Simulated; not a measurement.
# Quasiparticle gap of NaTaO3 (Pnma), part 2 of 2

How far does one-shot GW move the LDA gap of NaTaO3 (Pnma)?

LDA, then G0W0 on it, plane waves, PAW. Known limits of the many-body steps: finite bands, screening cutoff and k mesh; no spin-orbit coupling in G0W0.

So far. Step 2 (The LDA band structure): Over mesh and path the gap is 2.591 eV, direct, at k = Γ. Step 3 (G0W0 on the 2×2×2 mesh): Over all 8 irreducible mesh points the G0W0 gap is 3.987 eV, direct, at k = Γ. The LDA gap of this run on the mesh is 2.554 eV. The two states that bound the G0W0 gap lie that far apart at the start, so the correction of the gap is 3.987 − 2.554 = +1.433 eV. The start of this run differs from the step before in mesh (4×4×4 and 2×2×2).

In doubt: masses and optical values from hybrid runs of this build are listed as unsure (in some of the runs), which bears on the screening that GW takes from such a start.

## (4) Spin-orbit coupling in LDA

This run has two-component orbitals with spin-orbit coupling.

This step: DFT, LDA with spin-orbit coupling, plane waves, PAW.

The input, input.yaml:

```yaml
crystal:
  lattice:
    - [5.5212, 0.0, 0.0]
    - [0.0, 7.789, 0.0]
    - [0.0, 0.0, 5.4768]
  atoms:
    - { symbol: Na, position: [0.518, 0.25, 0.0023] }
    - { symbol: Na, position: [0.482, 0.75, 0.9977] }
    - { symbol: Na, position: [0.982, 0.75, 0.5023] }
    - { symbol: Na, position: [0.018, 0.25, 0.4977] }
    - { symbol: Ta, position: [0.0, 0.0, 0.0] }
    - { symbol: Ta, position: [0.0, 0.5, 0.0] }
    - { symbol: Ta, position: [0.5, 0.0, 0.5] }
    - { symbol: Ta, position: [0.5, 0.5, 0.5] }
    - { symbol: O, position: [0.9899, 0.25, 0.9384] }
    - { symbol: O, position: [0.0101, 0.75, 0.0616] }
    - { symbol: O, position: [0.5101, 0.75, 0.4384] }
    - { symbol: O, position: [0.4899, 0.25, 0.5616] }
    - { symbol: O, position: [0.2845, 0.031, 0.2143] }
    - { symbol: O, position: [0.7155, 0.531, 0.7857] }
    - { symbol: O, position: [0.2155, 0.969, 0.7143] }
    - { symbol: O, position: [0.7845, 0.469, 0.2857] }
    - { symbol: O, position: [0.7155, 0.969, 0.7857] }
    - { symbol: O, position: [0.2845, 0.469, 0.2143] }
    - { symbol: O, position: [0.7845, 0.031, 0.2857] }
    - { symbol: O, position: [0.2155, 0.531, 0.7143] }
kpoints:
  mp_grid: { grid: [4, 4, 4] }
  band_path:
    path:
      - [0.0, 0.0, 0.0]
      - [0.5, 0.0, 0.0]
      - [0.5, 0.5, 0.0]
      - [0.0, 0.5, 0.0]
      - [0.0, 0.0, 0.5]
      - [0.5, 0.0, 0.5]
      - [0.5, 0.5, 0.5]
      - [0.0, 0.5, 0.5]
    npoints: 1
hamiltonian:
  xc: lda
scf:
  occupations: { method: fixed }
  n_extra_bands: 20
magnetization:
  noncollinear: true
  spin_orbit: true
output:
  eigenvalues: true
```

Command:

```
$ dft run input.yaml --threads 24 --pin off --max-ram 82944MiB --backend cuda --events-out ev --progress --plain --runs-dir out --devices 1 --max-vram 78GiB
```

Numbers of over 12 decimals in the logs are rounded to 6 here.

What it wrote:

```text
[...]
GPUs: using 1 of 1 available (devices: 1).
[...]
non-collinear run that drives no moment, with spin-orbit: no starting moment large enough to seed its density (crystal.atoms[].spin), no starting occupations that ask for one, no magnetisation constraint and no magnetic field, so the semilocal B_xc is pinned to zero
concurrent solve slots: 14 of 24 are kept, ahead of what memory takes: no pass of the eigensolver takes more rounds on 14
[...]
Crystal: 20 atoms, lattice volume = 235.528 Å³
Basis set: ecut = 420 eV, 4555 PW (Γ)
Bands: 180, of which v1, the nominal top of the filled ones, is band 160 counted from 1 (159 counted from 0)
Symmetry: 8 space group operations + 8 with time reversal
[...]
k-points: 27 of 64
Projection manifold: j_resolved (fully-relativistic pseudo-atomic orbitals)
[...]
SCF iter   1: F=—  HF=-51373.226337 eV  |F-HF|=—  |Δ(HF+E_count)|=         —  Δρ=6.62e-2  dr2=6.71e0  dr2_m=0.00e0 (ungated)  ethr=3.10e-3  |M|=0.00e0 ∫|m|=0.00e0 μB  |m|>n=0.0e0 m-floor=0.0e0 τ_xc=0.0e0  β_m=0.30  ⟨swp⟩=4.3  Hψ=10339  notcnv=0  defer=360
[...]
spin=Noncollinear: Resta preconditioning applied to the charge; magnetization (m_x, m_y, m_z) channels mix plain (no charge-response kernel on spin).
SCF iter   2: F=—  HF=-51371.849696 eV  |F-HF|=—  |Δ(HF+E_count)|=    1.38e0  Δρ=4.56e-2  dr2=3.15e0  dr2_m=0.00e0 (ungated)  ethr=3.10e-3  |M|=0.00e0 ∫|m|=0.00e0 μB  |m|>n=0.0e0 m-floor=0.0e0 τ_xc=0.0e0  β_m=0.57  ⟨swp⟩=2.0  Hψ=3213  notcnv=0  defer=350
[...]
SCF iter   4: F=—  HF=-51370.764329 eV  |F-HF|=—  |Δ(HF+E_count)|=   8.58e-2  Δρ=3.92e-3  dr2=3.59e-2  dr2_m=0.00e0 (ungated)  ethr=1.97e-4  |M|=0.00e0 ∫|m|=0.00e0 μB  |m|>n=0.0e0 m-floor=0.0e0 τ_xc=0.0e0  β_m=0.65  ⟨swp⟩=2.0  Hψ=3599  notcnv=0  defer=428
[...]
SCF 1 converged in 10 iterations: F = -51370.754362 eV  dr2 = 8.87e-8
[...]
SCF converged after 10 iterations
[...]
```

Run time: 3.1 s. Hardware: 1 × NVIDIA GB200 (shared by 2 runs) with 24 threads of Arm Neoverse V2, shared host; peak memory 1.6 GiB.

Numbers from this step:

| Item | Value |
| --- | --- |
| gap | 2.473 eV |
| valence top at | Γ |
| conduction bottom at | Γ |
| least direct gap | 2.473 eV |

Over mesh and listed points the gap is 2.473 eV, direct, at k = Γ. LDA+SOC against LDA: 2.473 − 2.591 = −0.118 eV, with the same mesh, set of files (read in its fully relativistic form for the spin-orbit run) and cutoff, and both edges at the same k points. The spin-orbit run sees mesh and listed points alone, so its gap is an upper bound: the coupling can move an edge off these points, and the change over the zone, its sign included where it is small, is not known.

## (5) Side by side

Each gap is the least one over the points named; times are wall times on shared hosts, not benchmarks. A G0W0 time includes the run's own self-consistent start. Runs with listed points see these and the mesh alone, so an edge that moves elsewhere is missed. Rows marked * are further runs, not shown as steps, whose inputs differ from the G0W0 step on the same start in the columns given; solver thresholds can differ too.

```csv
level,mesh,"files, cutoff","bands summed, screening",points,gap (eV),valence top,conduction bottom,least direct gap (eV),time
LDA,4×4×4,"soft_2 PAW, 420 eV",-,mesh and path,2.591,Γ,Γ,2.591,2.3 s
LDA+SOC,4×4×4,"soft_2 PAW, 420 eV",-,mesh and listed points,2.473,Γ,Γ,2.473,3.1 s
G0W0@LDA*,2×2×2,"soft_2 PAW, 420 eV","241, 45 eV",all 8 irreducible mesh points,4.147,Γ,Γ,4.147,3 s
G0W0@LDA*,2×2×2,"soft_2 PAW, 420 eV","536, 90 eV",all 8 irreducible mesh points,3.935,Γ,Γ,3.935,5 s
G0W0@LDA,2×2×2,"soft_2 PAW, 420 eV","1062, 150 eV",all 8 irreducible mesh points,3.987,Γ,Γ,3.987,14 s
G0W0@LDA*,2×2×2,"soft_2 PAW, 420 eV","536, 90 eV, plasmon pole",all 8 irreducible mesh points,3.965,Γ,Γ,3.965,5.3 s
```

## (6) What came out

```
LDA gap over mesh and path                      : 2.591 eV, direct, at k = Γ
G0W0@LDA gap over all 8 irreducible mesh points : 3.987 eV, direct, at k = Γ
LDA+SOC gap over mesh and listed points         : 2.473 eV
GW settings                                     : 2×2×2 mesh, 982 empty bands, screening to 150 eV
known limits                                    : finite bands, screening cutoff and k mesh; no spin-orbit coupling in G0W0
```

In words: Over all 8 irreducible mesh points the G0W0 gap is 3.987 eV, direct, at k = Γ. The LDA gap of this run on the mesh is 2.554 eV. The two states that bound the G0W0 gap lie that far apart at the start, so the correction of the gap is 3.987 − 2.554 = +1.433 eV. The valence state moves by 7.103 − 7.527 = −0.424 eV and the conduction state by 11.090 − 10.081 = +1.009 eV, on the run's own scale; with 241 bands the edge states move by −0.008 and +1.585 eV, so the split between the edges depends on the bands and cutoff. Both edges that LDA shows over mesh and path lie at k points where levels were corrected. Levels at other points were not corrected, so a lower G0W0 gap elsewhere in the zone is not ruled out. From 241 bands and 45 eV to 1062 bands and 150 eV the gap moves by 3.987 − 4.147 = −0.160 eV (rung by rung 4.147, 3.935, 3.987 eV); bands and screening cutoff rise together, so their parts are not told apart. The gap turns back along the series (4.147, 3.935, 3.987 eV), so no line is drawn and the limit is not known. With the plasmon pole model in place of the contour deformation model and all else as in the G0W0@LDA row with 536 bands, the gap differs by 3.965 − 3.935 = +0.030 eV. G0W0 on other starts in this series, not shown as steps and not all at these settings: 4.442 eV on HSE06 (2×2×2, soft_2 PAW, 536 bands, 90 eV) and 4.677 eV on PBE0 (2×2×2, soft_2 PAW, 536 bands, 90 eV). LDA+SOC against LDA: 2.473 − 2.591 = −0.118 eV, with the same mesh, set of files (read in its fully relativistic form for the spin-orbit run) and cutoff, and both edges at the same k points. The spin-orbit run sees mesh and listed points alone, so its gap is an upper bound: the coupling can move an edge off these points, and the change over the zone, its sign included where it is small, is not known. What spin-orbit coupling does to the G0W0 levels was not computed, so no sum with the G0W0 gap is formed. The G0W0 runs are scalar-relativistic. No pair of G0W0 runs that differ in the mesh alone is shown (2×2×2 is a supercell whose nearest images lie 11 Å apart), so the error from the mesh is not known here. G0W0@LDA runs of this series with other atomic data on the same mesh, not shown as steps, give 3.954 eV (hard PAW, 930 eV, 564 bands, screening to 90 eV; the table's row with the same empty bands and screening cutoff has 3.935 eV); where bands and cutoffs differ too, the part of the files is not isolated.

[Paths, hosts, dates, memory and timing lines, banners, echoed tables and standing remarks are left out of the program output.]

[Logs are printed without paths, hosts, clocks, repeated set-up lines and the standing remarks that a program may print on its own settings, such as how far it seeks lower states.]

[Runs of the session that timed out or met a known fault of the program may be left out.]

[Cells called generated may have been cut or substituted from an entry of the Crystallography Open Database or the Materials Project.]

[Hosts, paths, dates, database ids (printed as entryN), source tags and the programs' standing remarks are cut or masked in the printed files.]

[Where an RPA ε∞ is given, it is that of the G0W0 mesh and is not shown converged in it. Names of k-points follow the symmetry that the program found, which can be lower than the space group named. Band edges on a path are those of the sampled points; other points can move an edge, and change direct to indirect where valleys lie close.]

[Hybrid gaps are those of their k-mesh and are not shown converged in it.]
